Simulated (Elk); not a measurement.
## Cost against accuracy in the optics of GaAs

Settings are changed, step by step, from a base run on GaAs.

Calculated with Elk 11.2.3 (patched build); DFT, PBE, all-electron APW+lo, Dirac cores, scalar-relativistic bands, independent-particle optical response without local fields.

## 1. Set-up

The structure is cubic, space group F-43m (No. 216). The conventional cell has a = 5.654 Å, b = 5.654 Å, c = 5.654 Å, α = 90.00°, β = 90.00°, γ = 90.00°. Nearest to As lie 4 Ga at 2.45 Å. Ga has 4 As at 2.45 Å nearest. Farther neighbours are not listed.

## 2. Ground state

The self-consistent density comes first; it also tells whether there is a gap, which decides the occupations and the need for a Drude term.

This step: DFT, PBE, all-electron APW+lo, Dirac cores, scalar-relativistic bands, ground state (Elk 11.2.3 (patched build)).

File elk.in:

```
tasks
  0
  120

xctype
  20

nempty
  12

lorbcnd
  .true.

rgkmax
  7.0

swidth
  0.0018375

maxscl
  100

epsengy
  1e-05

sppath
  './'

avec
  0.000000000000 5.341972295398 5.341972295398
  5.341972295398 0.000000000000 5.341972295398
  5.341972295398 5.341972295398 0.000000000000

atoms
  2
  'As.in'
  1
  0.750000000000 0.750000000000 0.750000000000   0.000 0.000 0.000
  'Ga.in'
  1
  0.000000000000 0.000000000000 0.000000000000   0.000 0.000 0.000

ngridk
  11 11 11
```

On the command line:

```
$ OMP_NUM_THREADS=4 elk
```

Numbers of over 12 decimals in the logs are rounded to 6 here.

The program printed:

```text
┌─────────────────────────┐
│ Elk code version 11.2.3 │
└─────────────────────────┘

All units are atomic (Hartree, Bohr, etc.)

┌─────────────────────────────────────────────────┐
│ Ground-state run starting from atomic densities │
└─────────────────────────────────────────────────┘

Lattice vectors :
   0.000000000       5.341972295       5.341972295
   5.341972295       0.000000000       5.341972295
   5.341972295       5.341972295       0.000000000

Reciprocal lattice vectors :
 -0.5880960214      0.5880960214      0.5880960214
[...]
species : 1 (As)
   atom 1                    :    31.27790718     (  0.2836605633E-03)
  species : 2 (Ga)
   atom 1                    :    29.48977976     (  0.1356676669E-02)
 total in muffin-tins        :    60.76768694
 total calculated charge     :    63.99830007
 total charge                :    64.00000000
 error                       :   0.1699934743E-02

┌──────────────────────────────┐
│ Self-consistent loop stopped │
└──────────────────────────────┘

Warning : core states of species 1 leak from the muffin-tin :   0.2836605633E-03

Warning : core states of species 2 leak from the muffin-tin :   0.1356676669E-02

Wrote STATE.OUT
[key lines of the parts left out:]
total energy                :     -4205.2362300420
```

Run time: 19 s. Hardware: 4 threads of Arm Neoverse V2, shared host; peak memory 0.11 GiB; 71 s of CPU time.

This step gave:

| Quantity | Value |
| --- | --- |
| total energy | -4205 Ha |
| Fermi energy | 5.081 eV |
| DOS at the Fermi level | 7.44e-4 states/eV/cell |
| gap on the k-mesh | 0.5171 eV |
| direct gap on the mesh | 0.5171 eV |

There is a gap, 0.52 eV on this mesh (points off the mesh can give less), so no carriers' term is needed.

## 3. Independent particles

With the density converged, the vertical transitions are summed over the zone.

This step: DFT, PBE, all-electron APW+lo, Dirac cores, scalar-relativistic bands, independent-particle optical response without local fields (Elk 11.2.3 (patched build)).

elk.in: that of step 2 with these lines changed.

```diff
@@ -1,4 +1,6 @@
 tasks
-  0
-  120
+  121
+
+optcomp
+  1 1
 
@@ -17,9 +19,7 @@
 swidth
-  0.0018375
+  0.0055124
 
-maxscl
-  100
-
-epsengy
-  1e-05
+wplot
+  400 100 0
+  0.0 0.51449
```

On the command line:

```
$ OMP_NUM_THREADS=4 elk
```

The program printed:

```text
┌─────────────────────────────────┐
│ Elk code version 11.2.3 started │
└─────────────────────────────────┘

Info(readinput): the functional depends on the density's gradient
 muffin-tin radial points multiplied by    2.00000
 (not where nrmtscf is given)

┌────────────────────┐
│ Current task : 121 │
└────────────────────┘
Info(checkmt): changed muffin-tin radius of species 1 (As) from   2.4000 to   2.2881
Info(checkmt): changed muffin-tin radius of species 2 (Ga) from   2.4000 to   2.2881

Info(findsymcrys): atomic basis shift (lattice) :
  0.2500000000      0.2500000000      0.2500000000
See GEOMETRY.OUT for new atomic positions

Info(dielectric):
 dielectric tensor written to EPSILON_ij.OUT
 optical conductivity written to SIGMA_ij.OUT
 for components
  i = 1, j = 1

┌──────────────────┐
│ Elk code stopped │
└──────────────────┘
```

The job ended after 1.6 s (4 threads; peak memory 0.04 GiB).

This step gave:

```
electronic dielectric constant ε∞, mean over x, y and z (by symmetry where fewer were run) : 19.01
```

The Im ε, E ∥ x has structure finer than the step of the table below, so its rows give means over 0.5 eV, whole bins alone (the curve runs from 0 to 14.0 eV). Peaks (eV: height): 0.52: 9.57, 2.13: 17.4, 4.09: 27.9, 4.90: 19.3.

Sum at mesh points, not converged in k; values under the direct gap are tails of Lorentzian lines. Im ε, E ∥ x against photon energy; means over each step:

photon energy (eV), Im ε, E ∥ x and a bar:
```
      0.5        5.9 #######
      1.0        1.9 ##
      1.5        4.5 #####
      2.0       11.1 ##############
      2.5       10.1 ############
      3.0       11.9 ###############
      3.5       12.3 ###############
      4.0       23.8 ##############################
      4.5       14.5 ##################
      5.0       16.4 ####################
      5.5        9.6 ############
      6.0        6.7 ########
      6.5        5.8 #######
      7.0        4.8 ######
      7.5        2.9 ###
      8.0        2.7 ###
      8.5        2.2 ##
      9.0        2.0 ##
      9.5        1.7 ##
     10.0        1.2 #
     10.5        1.1 #
     11.0        1.0 #
     11.5        0.7 
     12.0        0.6 
     12.5        0.5 
     13.0        0.5 
     13.5        0.4
```

## 4. RPA with local fields with scissors of 1.5 eV

Local fields let the induced charge screen the field inside the cell, which as a rule lowers ε, most along directions where the density is uneven.

This step: DFT, PBE, all-electron APW+lo, Dirac cores, scalar-relativistic bands, RPA, optical limit (Elk 11.2.3 (patched build)).

elk.in: that of step 3 with these lines changed.

```diff
@@ -1,3 +1,9 @@
 tasks
-  121
+  320
+
+fxctype
+  1
+
+gmaxrf
+  2.0
 
@@ -25,2 +31,5 @@
 
+scissor
+  0.055124
+
 sppath
```

On the command line:

```
$ OMP_NUM_THREADS=4 elk
```

The program printed:

```text
┌─────────────────────────────────┐
│ Elk code version 11.2.3 started │
└─────────────────────────────────┘

Info(readinput): the functional depends on the density's gradient
 muffin-tin radial points multiplied by    2.00000
 (not where nrmtscf is given)

┌────────────────────┐
│ Current task : 320 │
└────────────────────┘
Info(checkmt): changed muffin-tin radius of species 1 (As) from   2.4000 to   2.2881
Info(checkmt): changed muffin-tin radius of species 2 (Ga) from   2.4000 to   2.2881

Info(findsymcrys): atomic basis shift (lattice) :
  0.2500000000      0.2500000000      0.2500000000
See GEOMETRY.OUT for new atomic positions

Info(tddftlr):
 Dielectric tensor written to EPSILON_TDDFT_ij.OUT
 Inverse written to EPSINV_TDDFT_ij.OUT
 Macroscopic part written to EPSM_TDDFT_ij.OUT
 for components
  i = 1, j = 1

 Faraday angle parameters Δδ and Δβ written to FARADAY.OUT
 MOKE Kerr angle written to KERR_TDDFT.OUT
 Magnetic linear dichroism (MLD) spectrum written to MLD.OUT

 Note that the q-vector is zero and therefore the head of the
 tensor is a 3 × 3 matrix and the wings are 3 × ngrf matrices

┌──────────────────┐
│ Elk code stopped │
└──────────────────┘
```

Run time: 5.2 min. Hardware: 4 threads; peak memory 0.1 GiB.

Read-outs, printed or worked out from the files:

| Item | Value |
| --- | --- |
| electronic dielectric constant ε∞, mean over x, y and z (by symmetry where fewer were run) | 10.56 |
| main peak of Im epsilon, first axis | 5.661 eV |

The runs together. Table of Im ε by photon energy; read off at these points:

```
photon energy (eV)  base run  RPA with local fields with scissors of 1.5 eV
              0.00         0                                              -
              0.50      9.35                                          0.112
              1.00      1.54                                          0.296
              1.50      5.73                                          0.929
              2.00      11.6                                           9.69
              2.13      17.3                                           6.54
              2.50      9.73                                           1.67
              3.00      12.2                                           5.54
              3.50      11.1                                           10.6
              4.00      25.8                                           9.04
              4.10      27.9                                           9.53
              4.50      11.9                                           10.9
              4.90      19.3                                           8.94
              5.00      18.4                                           9.44
              5.50      9.03                                           20.4
              5.67      9.93                                           23.9
              6.00      6.14                                           10.6
              6.50      5.72                                           17.2
              7.00      5.07                                           8.17
              7.50      2.97                                           5.94
              8.00      2.85                                           5.28
              8.50      1.99                                           5.49
              9.00      1.90                                           3.14
              9.50      1.81                                           2.74
             10.00      1.21                                           1.86
             10.50      1.05                                           1.93
             11.00     0.976                                           2.02
             11.50     0.757                                           1.32
             12.00     0.595                                           1.10
             12.50     0.563                                           1.13
             13.00     0.499                                          0.881
             13.50     0.413                                          0.712
```

ε∞ goes from 19.0 to 10.6, at 16 times the base run's time with the bands' step included (this step alone took 5.2 min, against 1.6 s). Kernel and scissors change together here, so their effects are mixed.

## 5. RPA with local fields with scissors of 2 eV

elk.in: that of step 4 with these lines changed.

```diff
@@ -32,3 +32,3 @@
 scissor
-  0.055124
+  0.073499
```

On the command line:

```
$ OMP_NUM_THREADS=4 elk
```

The program printed:

```text
┌─────────────────────────────────┐
│ Elk code version 11.2.3 started │
└─────────────────────────────────┘

Info(readinput): the functional depends on the density's gradient
 muffin-tin radial points multiplied by    2.00000
 (not where nrmtscf is given)

┌────────────────────┐
│ Current task : 320 │
└────────────────────┘
Info(checkmt): changed muffin-tin radius of species 1 (As) from   2.4000 to   2.2881
Info(checkmt): changed muffin-tin radius of species 2 (Ga) from   2.4000 to   2.2881

Info(findsymcrys): atomic basis shift (lattice) :
  0.2500000000      0.2500000000      0.2500000000
See GEOMETRY.OUT for new atomic positions

Info(tddftlr):
 Dielectric tensor written to EPSILON_TDDFT_ij.OUT
 Inverse written to EPSINV_TDDFT_ij.OUT
 Macroscopic part written to EPSM_TDDFT_ij.OUT
 for components
  i = 1, j = 1

 Faraday angle parameters Δδ and Δβ written to FARADAY.OUT
 MOKE Kerr angle written to KERR_TDDFT.OUT
 Magnetic linear dichroism (MLD) spectrum written to MLD.OUT

 Note that the q-vector is zero and therefore the head of the
 tensor is a 3 × 3 matrix and the wings are 3 × ngrf matrices

┌──────────────────┐
│ Elk code stopped │
└──────────────────┘
```

The job ended after 5.2 min (4 threads; peak memory 0.11 GiB; 19 min of CPU time).

Numbers from this step:

| Quantity | Value |
| --- | --- |
| electronic dielectric constant ε∞, mean over x, y and z (by symmetry where fewer were run) | 9.581 |
| main peak of Im epsilon, first axis | 6.161 eV |

The runs together. Im ε against photon energy; read off at these points:

```
photon energy (eV)  base run  RPA with local fields with scissors of 2 eV
             0.000         0                                            -
             0.250      2.06                                       0.0324
             0.500      9.35                                       0.0670
             0.750      3.13                                        0.107
             1.000      1.54                                        0.157
             1.250      2.02                                        0.225
             1.500      5.73                                        0.328
             1.750      4.79                                        0.515
             2.000      11.6                                        0.954
             2.135      17.4                                         1.52
             2.250      12.7                                         2.57
             2.500      9.73                                         9.65
             2.750      11.0                                         3.36
             3.000      12.2                                         1.68
             3.250      11.8                                         2.07
             3.500      11.1                                         5.58
             3.750      16.7                                         4.60
             4.000      25.8                                         10.7
             4.095      27.9                                         15.6
             4.250      23.3                                         12.3
             4.500      11.9                                         9.06
             4.750      15.7                                         10.1
             4.900      19.3                                         10.3
             5.000      18.4                                         11.0
             5.250      10.9                                         10.7
             5.500      9.03                                         9.46
             5.750      9.36                                         13.3
             6.000      6.14                                         20.4
             6.160      5.80                                         24.0
             6.250      6.09                                         22.0
             6.500      5.72                                         10.6
             6.750      5.67                                         12.4
             7.000      5.07                                         17.3
             7.250      3.26                                         11.2
             7.500      2.97                                         8.22
             7.750      2.55                                         8.96
             8.000      2.85                                         5.97
             8.250      2.32                                         5.41
             8.500      1.99                                         5.30
             8.750      2.44                                         5.35
             9.000      1.90                                         5.52
             9.250      1.95                                         3.59
             9.500      1.81                                         3.16
             9.750      1.29                                         2.50
            10.000      1.21                                         2.76
            10.250      1.10                                         2.36
            10.500      1.05                                         1.87
            10.750      1.16                                         2.25
            11.000     0.976                                         1.94
            11.250     0.768                                         2.01
            11.500     0.757                                         2.03
            11.750     0.677                                         1.58
            12.000     0.595                                         1.33
            12.250     0.572                                         1.25
            12.500     0.563                                         1.11
            12.750     0.479                                         1.26
            13.000     0.499                                         1.14
            13.250     0.473                                        0.955
            13.500     0.413                                        0.889
            13.750     0.407                                        0.815
```

ε∞ goes from 19.0 to 9.58, at 16 times the base run's time with the bands' step included (this step alone took 5.2 min, against 1.6 s). Kernel and scissors change together here, so their effects are mixed.

(Continued in part 2 of 2.)

[Machine, clock and banner lines and Python warnings are left out of the logs.]

[Logs are printed without paths, hosts, clocks, repeated set-up lines and the standing remarks that a program may print on its own settings, such as how far it seeks lower states.]

[Hosts, paths, dates, database ids (printed as entryN), source tags and the programs' standing remarks are cut or masked in the printed files.]
